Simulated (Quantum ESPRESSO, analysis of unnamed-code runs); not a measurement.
Computed results, one entry a study.

## AlN (P6_3mc):V_N, the line between charges +1/0 (Quantum ESPRESSO)

The cell holds 31 atoms: 16 Al and 15 N. Its edges and angles: a = 6.265 Å, b = 6.265 Å, c = 10.048 Å, α = 90.0°, β = 90.0°, γ = 120.0°. It derives from AlN. Nearest the centre at fractional (0.833, 0.667, 0.440): Al10 at 1.90 Å, Al26 at 1.91 Å, Al18 at 1.91 Å, Al25 at 2.05 Å, Al28 at 3.06 Å, N12 at 3.12 Å, N3 at 3.12 Å, N11 at 3.13 Å.

* method: Quantum ESPRESSO plane-wave DFT, PBE, GBRV 1.5 PBE potentials; relaxation of all atoms of a defect supercell at fixed charge in a uniform background (and 2 further levels or steps)
* program: Quantum ESPRESSO 7.5 and analysis of the unnamed code runs 0.2.0
* settings of one run: cutoff 612.256 eV, 70 bands, potential files N: n_pbe_v1.2.uspp.F.UPF, Al: al_pbe_v1.uspp.F.UPF, valence N: 5.0, Al: 3.0 e, potential kinds N: us, Al: us
* cost: 10 runs, 4.1 min in all on 4 MPI ranks of Arm Neoverse V1, shared host (the runs of this entry)
* notes: The program’s warnings: negative rho. These are differences at fixed charge from uncorrected cell energies; ions beyond the cell can’t answer, so in an ionic host they are too small. No level is placed here, since that needs the host’s edges and a correction. Limits: one start from small random displacements, which can miss a deeper distorted minimum; one cell of 31 atoms at the zone centre, images 6.3 Å apart; that one point can miss the host’s band edges, so a level near an edge may be bound by the sampling alone; PBE makes the gap too small and tends to spread out bound carriers.
* ΔQ: 1.01 amu½ Å
* relaxation energy of charge plus 1: 0.35 eV
* relaxation energy of charge 0: 0.30 eV
* Huang–Rhys factor of charge 0: 6.4

The change of charge moves the atoms by ΔQ = 1.01 amu½ Å, and the cell's lattice takes up 0.35 eV (charge +1) and 0.30 eV (charge 0). From the minimum of charge 0 to that of charge +1 the largest moves are about 0.12 Å, by Al25, 2.0 Å from the defect's centre.

[Hosts, paths, dates, database ids (printed as entryN), source tags and the programs' standing remarks are cut or masked in the printed files.]
